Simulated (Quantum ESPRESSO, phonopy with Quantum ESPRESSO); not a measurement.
# Grüneisen parameters and expansion of CaS (Fm-3m), part 6 of 8

Aim: how the vibrations of CaS shift with volume, and the expansion that follows.

Experimental results on record:
- heat capacity C_P per formula unit 47.4 J/mol/K near room temperature (given in “High-Throughput Prediction of Finite-Temperature Properties using the Quasi-Harmonic Approximation”, 2016, arXiv:1603.06924)

Quantum ESPRESSO 7.5; DFT LDA, scalar-relativistic, plane waves, GBRV ultrasoft pseudopotentials.

So far. Step 5 (Zone-centre response): The Born charges sum to zero within 0.0037 e; the rest is removed before use. Acoustic frequencies in this log differ from zero by the error of the sum rule, which ph.x does not impose. Step 6 (Forces on a displaced cell): At this level the gap is 1.97 eV on the k-mesh of the self-consistent run, which can miss the band edges.

The database entry behind the starting cell differs from later determinations by our own check (0.1 to 0.3 % short, probably kX units), so it need not match the best structure at ambient conditions.

### Step 8. Lattice dynamics at this volume, V/V0 1

This step: DFT LDA, scalar-relativistic, plane waves, GBRV ultrasoft pseudopotentials (phonopy with Quantum ESPRESSO 4.10.0 / 7.5).

Run time: 2.9 min. Hardware: 4 threads of Arm Neoverse V1, shared host; 11 min of CPU time.

Numbers from this step:

| Property | Result |
| --- | --- |
| point group | m-3m |
| highest frequency | 352.9 cm⁻¹ |
| Debye temperature from the second moment | 401 K |
| lowest frequency on the path | 0 cm⁻¹ |
| zero-point energy | 0.07732 eV/cell |
| Γ frequencies | 0, 0, 0, 242.4, 242.4, 242.4 cm⁻¹ (negative: imaginary) |

Phonopy, LO-TO term from ph.x's tensors. The phonon branches at the labelled points (cm⁻¹):

| point | branch 1 | branch 2 | branch 3 | branch 4 | branch 5 | branch 6 |
| --- | --- | --- | --- | --- | --- | --- |
| Γ | 0 | 0 | 0 | 242 | 242 | 353 |
| halfway | 100 | 100 | 193 | 251 | 251 | 289 |
| X | 122 | 122 | 185 | 250 | 250 | 267 |
| halfway | 126 | 143 | 182 | 247 | 252 | 267 |
| U | 138 | 174 | 188 | 236 | 253 | 267 |
| jump to K | 138 | 174 | 188 | 236 | 253 | 267 |
| halfway | 116 | 142 | 190 | 212 | 256 | 313 |
| Γ | 0 | 0 | 0 | 242 | 242 | 353 |
| halfway | 114 | 114 | 164 | 231 | 231 | 336 |
| L | 173 | 173 | 209 | 209 | 272 | 285 |
| halfway | 159 | 166 | 221 | 222 | 261 | 265 |
| W | 161 | 161 | 197 | 217 | 263 | 263 |
| halfway | 136 | 154 | 179 | 241 | 255 | 267 |
| X | 122 | 122 | 185 | 250 | 250 | 267 |

The phonon branches as a text plot (rows in cm⁻¹):

```
    346 |**                        *********
    331 |  **                    **         ***
    316 |    *                  *              *
    301 |                                       *
    287 |     **              **                 ***
    272 |            *******                     ******     *****
    257 |     ************* *******             *    ************
    243 |*****        ********     *********                 ****
    228 |                  *     ****       ****      **   **
    213 |       ***         *****              ******* ****
    199 |     **   **         **             **          ***
    184 |            **** *     *                           *****
    169 |                *****              *   *********  **
    154 |    *          *  ***** **            *      ********
    140 |              * **   ***            **              **
    125 |         *******                  *                  ***
    110 |  **   **              *****       *
     96 |     **                 **
     81 |    *                     **    ***
     66 |                          **    **
     51 | ***                        *
     37 | *                          *  *
     22 |
      7 |*                            **
         Γ           X  U|K            Γ         L        W     X
```

Harmonic. Thermo, by row:

| T (K) | F_vib (meV/atom) | S (J/mol-atom/K) | C_V (J/mol-atom/K) |
| --- | --- | --- | --- |
| 0 | 38.66 | 0 | 0 |
| 50 | 38.53 | 1.133 | 3.557 |
| 100 | 36.66 | 6.53 | 12.68 |
| 150 | 31.64 | 12.79 | 17.96 |
| 200 | 23.53 | 18.36 | 20.6 |
| 250 | 12.74 | 23.13 | 22.02 |
| 300 | -0.33 | 27.22 | 22.86 |
| 350 | -15.38 | 30.79 | 23.38 |
| 400 | -32.16 | 33.94 | 23.73 |
| 450 | -50.49 | 36.74 | 23.98 |
| 500 | -70.2 | 39.28 | 24.16 |
| 550 | -91.16 | 41.59 | 24.29 |
| 600 | -113.3 | 43.71 | 24.39 |
| 650 | -136.4 | 45.66 | 24.47 |
| 700 | -160.6 | 47.48 | 24.54 |
| 750 | -185.6 | 49.17 | 24.59 |
| 800 | -211.5 | 50.76 | 24.63 |
| 850 | -238.2 | 52.26 | 24.66 |
| 900 | -265.7 | 53.67 | 24.69 |
| 950 | -293.8 | 55 | 24.72 |
| 1000 | -322.7 | 56.27 | 24.74 |

The modes has structure finer than the step of the table below, so its rows give means over 10 cm⁻¹, whole bins alone (the curve runs from -10 to 372 cm⁻¹). Peaks (cm⁻¹: height): Ca 165.6: 0.0366, 204.1: 0.0168, 252.2: 0.0244; S 136.8: 0.0110, 206.5: 0.0280, 252.2: 0.0385.

Phonopy on the run's constants, 17x17x17 mesh, Gaussian sigma 2.7 cm⁻¹. Table of modes by wavenumber; means over each step; values in 1/cm⁻¹/cell:

| wavenumber (cm⁻¹) | Ca | S |
| --- | --- | --- |
| 0 | 3.1e-5 | 2.4e-5 |
| 10 | 9.0e-7 | 9.0e-7 |
| 20 | 3.5e-5 | 2.8e-5 |
| 30 | 2.8e-4 | 2.2e-4 |
| 40 | 2.5e-4 | 2.0e-4 |
| 50 | 7.9e-4 | 6.2e-4 |
| 60 | 7.0e-4 | 5.5e-4 |
| 70 | 0.00136 | 0.00104 |
| 80 | 0.00198 | 0.00152 |
| 90 | 0.00232 | 0.00173 |
| 100 | 0.00381 | 0.00281 |
| 110 | 0.00565 | 0.00407 |
| 120 | 0.0101 | 0.00690 |
| 130 | 0.0147 | 0.00939 |
| 140 | 0.0179 | 0.0103 |
| 150 | 0.0215 | 0.0101 |
| 160 | 0.0291 | 0.00966 |
| 170 | 0.0297 | 0.00730 |
| 180 | 0.00835 | 0.00392 |
| 190 | 0.00789 | 0.00624 |
| 200 | 0.0110 | 0.0155 |
| 210 | 0.0111 | 0.0235 |
| 220 | 0.00930 | 0.0207 |
| 230 | 0.0124 | 0.0233 |
| 240 | 0.0182 | 0.0265 |
| 250 | 0.0233 | 0.0361 |
| 260 | 0.0217 | 0.0373 |
| 270 | 0.0119 | 0.0162 |
| 280 | 0.00606 | 0.00502 |
| 290 | 0.00479 | 0.00438 |
| 300 | 0.00377 | 0.00378 |
| 310 | 0.00319 | 0.00339 |
| 320 | 0.00262 | 0.00291 |
| 330 | 0.00207 | 0.00240 |
| 340 | 0.00147 | 0.00176 |
| 350 | 6.2e-4 | 7.5e-4 |
| 360 | 1.9e-5 | 2.4e-5 |

No LO-TO term. The modes at Γ (shares of kinetic energy by element, %):

| mode | frequency (cm⁻¹) | symmetry | Ca % | S % |
| --- | --- | --- | --- | --- |
| 1 | 0.0 | T1u | 56 | 44 |
| 2 | 0.0 | T1u | 56 | 44 |
| 3 | 0.0 | T1u | 56 | 44 |
| 4 | 242.4 | T1u | 44 | 56 |
| 5 | 242.4 | T1u | 44 | 56 |
| 6 | 242.4 | T1u | 44 | 56 |

Displacements in mode 6 (242.4 cm⁻¹), the largest set to 1:
```
Ca1  0.00 -0.21 -0.80
S2   0.00  0.27  1.00
```

No mode is imaginary beyond numerical noise along the path.

The time given is that of the 2 pw.x runs on displaced cells behind this step.

### Step 9. Self-consistent run, V/V0 1.015

A tight ground state at this cell gives the energy of this member; its pressure is the stress at this cutoff, which can carry an offset from the finite basis.

This step: DFT LDA, scalar-relativistic, plane waves, GBRV ultrasoft pseudopotentials (Quantum ESPRESSO 7.5).

System of this step: CaS. Symmetry: Fm-3m, No. 225, cubic system. The conventional cell has a = 5.591 Å, b = 5.591 Å, c = 5.591 Å, α = 90.00°, β = 90.00°, γ = 90.00°. Nearest to Ca lie 6 S at 2.80 Å. Nearest to S lie 6 Ca at 2.80 Å. Farther neighbours and most contacts between anions are not listed.

The input, scf.in:

```
&control
   calculation = 'scf'
   prefix = 'x'
   outdir = './tmp'
   pseudo_dir = './pseudo'
   tprnfor = .true.
   tstress = .true.
/
&system
   ibrav = 0
   nat = 2
   ntyp = 2
   ecutwfc = 40.0
   ecutrho = 240.0
   occupations = 'fixed'
   nbnd = 10
/
&electrons
   conv_thr = 1.0d-12
   mixing_beta = 0.7
   electron_maxstep = 100
/
ATOMIC_SPECIES
 Ca     40.0780  Ca.upf
 S      32.0600  S.upf
CELL_PARAMETERS angstrom
     0.000000000    2.795420207    2.795420207
     2.795420207    0.000000000    2.795420207
     2.795420207    2.795420207    0.000000000
ATOMIC_POSITIONS crystal
 Ca     0.000000000   0.000000000   0.000000000
 S      0.500000000   0.500000000   0.500000000
K_POINTS automatic
 8 8 8 0 0 0
```

Run with:

```console
$ OMP_NUM_THREADS=1 mpirun -n 4 pw.x -nk 4 -in scf.in > scf.out
```

Log:

```text
[banner, memory and clock lines left out]
Program PWSCF v.7.5

     Message from routine setup:
     using ibrav=0 with symmetry is DISCOURAGED, use correct ibrav instead

     G-vector sticks info

     bravais-lattice index     =            0
     lattice parameter (alat)  =       7.4707  a.u.
     unit-cell volume          =     294.8274 (a.u.)^3
     number of atoms/cell      =            2
     number of atomic types    =            2
     number of electrons       =        16.00
[...]
atom    2 type  2   force =    -0.00000000   -0.00000000    0.00000000

     Total force =     0.000000     Total SCF correction =     0.000000

     Computing stress (Cartesian axis) and pressure

          total   stress  (Ry/bohr**3)                   (kbar)     P=       -9.74
  -0.00006622   0.00000000   0.00000000           -9.74        0.00        0.00
   0.00000000  -0.00006622   0.00000000            0.00       -9.74        0.00
   0.00000000   0.00000000  -0.00006622            0.00        0.00       -9.74

     XML data file, charge density, pseudopotentials, collected wavefunctions
[key lines of the parts left out:]
!    total energy              =     -99.33329180 Ry
convergence has been achieved in  13 iterations
```

The job ended after 4.1 s (4 MPI ranks; 16 s of CPU time).

At this level the gap is 2.01 eV on the k-mesh of the self-consistent run, which can miss the band edges.

### Step 10. Zone-centre response

In a polar crystal the Born charges and ε∞ give the long-range dipole term that a finite supercell misses. They are those of this k-mesh and were not tested on a denser one; where the gap is small they converge slowly, and the LO modes with them.

The input, ph.in:

```
phonons
&inputph
   prefix = 'x'
   outdir = './tmp'
   fildyn = 'x.dyn'
   tr2_ph = 1.0d-18
   epsil = .true.
/
0.000000000 0.000000000 0.000000000
```

scf.in is that of step 9.

Run with:

```console
$ OMP_NUM_THREADS=1 mpirun -n 4 ph.x -nk 4 -in ph.in > ph.out
```

Log:

```text
[banner, memory and clock lines left out]
Program PHONON v.7.5

     ./tmp/x.save/

     IMPORTANT: XC functional enforced from input :
     Exchange-correlation= PZ
                           (   1   1   0   0   0   0   0)
     Any further DFT definition will be discarded
     Please, verify this is what you really want

     G-vector sticks info

     Check: negative core charge=   -0.000001
     Reading collected, re-writing distributed wavefunctions in ./tmp/

     Number and degeneracy of irreps per q-point
       N         xq(1)         xq(2)         xq(3)   N irreps
[...]
freq (    1) =      -0.216358 [THz] =      -7.216921 [cm-1]
     freq (    2) =      -0.216358 [THz] =      -7.216921 [cm-1]
     freq (    3) =      -0.216358 [THz] =      -7.216921 [cm-1]
     freq (    4) =       7.051436 [THz] =     235.210582 [cm-1]
     freq (    5) =       7.051436 [THz] =     235.210582 [cm-1]
     freq (    6) =       7.051436 [THz] =     235.210582 [cm-1]
 **************************************************************************

     Mode symmetry, O_h (m-3m)  point group:

     freq (   1-   3) =         -7.2  [cm-1]   --> T_1u G_15  G_4- I
     freq (   4-   6) =        235.2  [cm-1]   --> T_1u G_15  G_4- I
```

Elapsed: 50 s, on 4 MPI ranks; 3.3 min of CPU time.

The Born charges sum to zero within 0.0034 e; the rest is removed before use. Acoustic frequencies in this log differ from zero by the error of the sum rule, which ph.x does not impose.

### Step 11. Forces on a displaced cell

One atom (for the harmonic constants) or a pair of atoms (for the cubic ones) is moved by a few hundredths of an ångström; the forces on all atoms give a column of force constants. The threshold is tight because the forces are small.

System of this step: CaS. The structure is orthorhombic, space group Imm2 (No. 44). The conventional cell has a = 7.907 Å, b = 11.182 Å, c = 7.907 Å, α = 90.00°, β = 90.00°, γ = 90.00°. Nearest to Ca lie 6 S at 2.78 to 2.81 Å. Nearest to Ca lie 6 S at 2.80 Å. Ca has 6 S at 2.80 Å nearest. S has 6 Ca at 2.80 Å nearest. Farther neighbours and most contacts between anions are not listed.

The input, disp-00001.in:

```
&control
   calculation = 'scf'
   prefix = 'x'
   outdir = './tmp'
   pseudo_dir = './pseudo'
   tprnfor = .true.
   disk_io = 'none'
/
&system
   ibrav = 0
   nat = 16
   ntyp = 2
   ecutwfc = 40.0
   ecutrho = 240.0
   occupations = 'fixed'
   nbnd = 66
/
&electrons
   conv_thr = 1.0d-11
   mixing_beta = 0.7
   electron_maxstep = 100
/
ATOMIC_SPECIES
 Ca     40.0780  Ca.upf
 S      32.0600  S.upf
CELL_PARAMETERS angstrom
     0.000000000    5.590840413    5.590840413
     5.590840413    0.000000000    5.590840413
     5.590840413    5.590840413    0.000000000
ATOMIC_POSITIONS crystal
 Ca     0.002529519   0.000000000   0.000000000
 Ca     0.500000000   0.000000000   0.000000000
 Ca     0.000000000   0.500000000   0.000000000
 Ca     0.500000000   0.500000000   0.000000000
 Ca     0.000000000   0.000000000   0.500000000
 Ca     0.500000000   0.000000000   0.500000000
 Ca     0.000000000   0.500000000   0.500000000
 Ca     0.500000000   0.500000000   0.500000000
 S      0.250000000   0.250000000   0.250000000
 S      0.750000000   0.250000000   0.250000000
 S      0.250000000   0.750000000   0.250000000
 S      0.750000000   0.750000000   0.250000000
 S      0.250000000   0.250000000   0.750000000
 S      0.750000000   0.250000000   0.750000000
 S      0.250000000   0.750000000   0.750000000
 S      0.750000000   0.750000000   0.750000000
K_POINTS automatic
 3 3 3 0 0 0
```

Run with:

```console
$ OMP_NUM_THREADS=1 mpirun -n 2 pw.x -nk 2 -in disp-00001.in > disp-00001.out
```

Log:

```text
[banner, memory and clock lines left out]
Program PWSCF v.7.5

     Message from routine setup:
     using ibrav=0 with symmetry is DISCOURAGED, use correct ibrav instead

     G-vector sticks info

     bravais-lattice index     =            0
     lattice parameter (alat)  =      14.9414  a.u.
     unit-cell volume          =    2358.6195 (a.u.)^3
     number of atoms/cell      =           16
     number of atomic types    =            2
     number of electrons       =       128.00
[...]
atom    1 type  1   force =    -0.00000000   -0.00316334   -0.00316334
     atom    2 type  1   force =    -0.00000000    0.00086764    0.00086764
     atom    3 type  1   force =     0.00067940   -0.00003136    0.00018797
[...]
atom   15 type  2   force =     0.00000293    0.00011469    0.00011469
     atom   16 type  2   force =     0.00000046   -0.00000549   -0.00000549

     Total force =     0.005192     Total SCF correction =     0.000003
     Message from routine punch:
     Nothing written, as per user request (disk_io='none')
[key lines of the parts left out:]
!    total energy              =    -794.66578075 Ry
convergence has been achieved in  14 iterations
```

It took 2.6 min on 2 MPI ranks.

### Step 12. Phonons, V/V0 1.015

This step: DFT LDA, scalar-relativistic, plane waves, GBRV ultrasoft pseudopotentials (phonopy with Quantum ESPRESSO 4.10.0 / 7.5).

Wall time 2.8 min (4 threads).

Phonopy, LO-TO term from ph.x's tensors. Phonon branches along the path, in cm⁻¹:

| point | branch 1 | branch 2 | branch 3 | branch 4 | branch 5 | branch 6 |
| --- | --- | --- | --- | --- | --- | --- |
| Γ | 0 | 0 | 0 | 235 | 235 | 347 |
| halfway | 100 | 100 | 186 | 244 | 244 | 285 |
| X | 122 | 122 | 184 | 242 | 242 | 259 |
| halfway | 126 | 142 | 182 | 239 | 244 | 259 |
| U | 136 | 173 | 186 | 229 | 245 | 258 |
| jump to K | 136 | 173 | 186 | 229 | 245 | 258 |
| halfway | 116 | 137 | 185 | 206 | 249 | 308 |
| Γ | 0 | 0 | 0 | 235 | 235 | 347 |
| halfway | 111 | 111 | 161 | 224 | 224 | 331 |
| L | 168 | 168 | 204 | 204 | 267 | 280 |
| halfway | 156 | 163 | 216 | 217 | 255 | 258 |
| W | 161 | 161 | 192 | 212 | 255 | 255 |
| halfway | 136 | 152 | 178 | 233 | 247 | 258 |
| X | 122 | 122 | 184 | 242 | 242 | 259 |

The phonon branches as a text plot (rows in cm⁻¹):

```
    340 |**                        *********
    326 |  **                    **         ***
    311 |    *                  *              *
    297 |                                       *
    282 |     **              **                 ***
    268 |                                        *****
    253 |       *****************               *    ************
    239 |*********************   **********                  ****
    224 |                 **       **      *****            *
    210 |       ***         *******            *************
    195 |          **         **             **          **
    181 |     **     ******     *                          ******
    166 |                 **                *   *************
    152 |    *          *  ***** **            *     ***** ***
    137 |              * **   ***            **              ***
    123 |         *******                  *                  ***
    109 |  **   **              *****       *
     94 |     **                 **
     80 |    *                     **    ***
     65 |  **                      **    **
     51 | *                          *
     36 | *                          *  *
     22 |
      7 |*                            **
         Γ           X  U|K            Γ         L        W     X
```

No mode is imaginary beyond numerical noise along the path. The highest zone-centre mode (no LO–TO term) moved by -3.1 % for a volume change of +1.5 %.

The time given is that of the 2 pw.x runs on displaced cells behind this step.

### Step 13. Self-consistent run, V/V0 0.985

A tight ground state at this cell gives the energy of this member; its pressure is the stress at this cutoff, which can carry an offset from the finite basis.

This step: DFT LDA, scalar-relativistic, plane waves, GBRV ultrasoft pseudopotentials (Quantum ESPRESSO 7.5).

System of this step: CaS. Symmetry: Fm-3m, No. 225, cubic system. Conventional cell: a = 5.535 Å, b = 5.535 Å, c = 5.535 Å, α = 90.00°, β = 90.00°, γ = 90.00°. Nearest to Ca lie 6 S at 2.77 Å. S has 6 Ca at 2.77 Å nearest. Farther neighbours and most contacts between anions are not listed.

scf.in, as its differences from that of step 10:

```diff
@@ -26,5 +26,5 @@
 CELL_PARAMETERS angstrom
-     0.000000000    2.795420207    2.795420207
-     2.795420207    0.000000000    2.795420207
-     2.795420207    2.795420207    0.000000000
+     0.000000000    2.767603235    2.767603235
+     2.767603235    0.000000000    2.767603235
+     2.767603235    2.767603235    0.000000000
 ATOMIC_POSITIONS crystal
```

Run with:

```console
$ OMP_NUM_THREADS=1 mpirun -n 4 pw.x -nk 4 -in scf.in > scf.out
```

Log:

```text
[banner, memory and clock lines left out]
Program PWSCF v.7.5

     Message from routine setup:
     using ibrav=0 with symmetry is DISCOURAGED, use correct ibrav instead

     G-vector sticks info

     bravais-lattice index     =            0
     lattice parameter (alat)  =       7.3964  a.u.
     unit-cell volume          =     286.1133 (a.u.)^3
     number of atoms/cell      =            2
     number of atomic types    =            2
     number of electrons       =        16.00
[...]
atom    2 type  2   force =    -0.00000000   -0.00000000    0.00000000

     Total force =     0.000000     Total SCF correction =     0.000000

     Computing stress (Cartesian axis) and pressure

          total   stress  (Ry/bohr**3)                   (kbar)     P=       10.61
   0.00007215  -0.00000000  -0.00000000           10.61       -0.00       -0.00
  -0.00000000   0.00007215  -0.00000000           -0.00       10.61       -0.00
  -0.00000000  -0.00000000   0.00007215           -0.00       -0.00       10.61

     XML data file, charge density, pseudopotentials, collected wavefunctions
[key lines of the parts left out:]
!    total energy              =     -99.33326598 Ry
convergence has been achieved in  11 iterations
```

Elapsed: 4.1 s, on 4 MPI ranks.

The run ends at a pressure of 1.06 GPa.

### Step 14. Born charges and dielectric tensor

In a polar crystal the Born charges and ε∞ give the long-range dipole term that a finite supercell misses. They are those of this k-mesh and were not tested on a denser one; where the gap is small they converge slowly, and the LO modes with them.

ph.in is that of step 10.

scf.in is that of step 13.

Run with:

```console
$ OMP_NUM_THREADS=1 mpirun -n 4 ph.x -nk 4 -in ph.in > ph.out
```

Log:

```text
[banner, memory and clock lines left out]
Program PHONON v.7.5

     ./tmp/x.save/

     IMPORTANT: XC functional enforced from input :
     Exchange-correlation= PZ
                           (   1   1   0   0   0   0   0)
     Any further DFT definition will be discarded
     Please, verify this is what you really want

     G-vector sticks info

     Check: negative core charge=   -0.000001
     Reading collected, re-writing distributed wavefunctions in ./tmp/

     Number and degeneracy of irreps per q-point
       N         xq(1)         xq(2)         xq(3)   N irreps
[...]
freq (    1) =      -0.305902 [THz] =     -10.203777 [cm-1]
     freq (    2) =      -0.305902 [THz] =     -10.203777 [cm-1]
     freq (    3) =      -0.305902 [THz] =     -10.203777 [cm-1]
     freq (    4) =       7.507557 [THz] =     250.425130 [cm-1]
     freq (    5) =       7.507557 [THz] =     250.425130 [cm-1]
     freq (    6) =       7.507557 [THz] =     250.425130 [cm-1]
 **************************************************************************

     Mode symmetry, O_h (m-3m)  point group:

     freq (   1-   3) =        -10.2  [cm-1]   --> T_1u G_15  G_4- I
     freq (   4-   6) =        250.4  [cm-1]   --> T_1u G_15  G_4- I
```

Wall time 58 s (4 MPI ranks); 3.8 min of CPU time.

ε∞:

```
5.47 0.00 0.00
0.00 5.47 0.00
0.00 0.00 5.47
```

The Born charges sum to zero within 0.0040 e; the rest is removed before use. Acoustic frequencies in this log differ from zero by the error of the sum rule, which ph.x does not impose.

[end of part 6 of 8]

[Logs are printed without paths, hosts, clocks, repeated set-up lines and the standing remarks that a program may print on its own settings, such as how far it seeks lower states.]

[Hosts, paths, dates, database ids (printed as entryN), source tags and the programs' standing remarks are cut or masked in the printed files.]

[A step with changed settings may run another functional than the one named; its input shows which.]

[Of the runs on displaced cells, only some may be shown.]
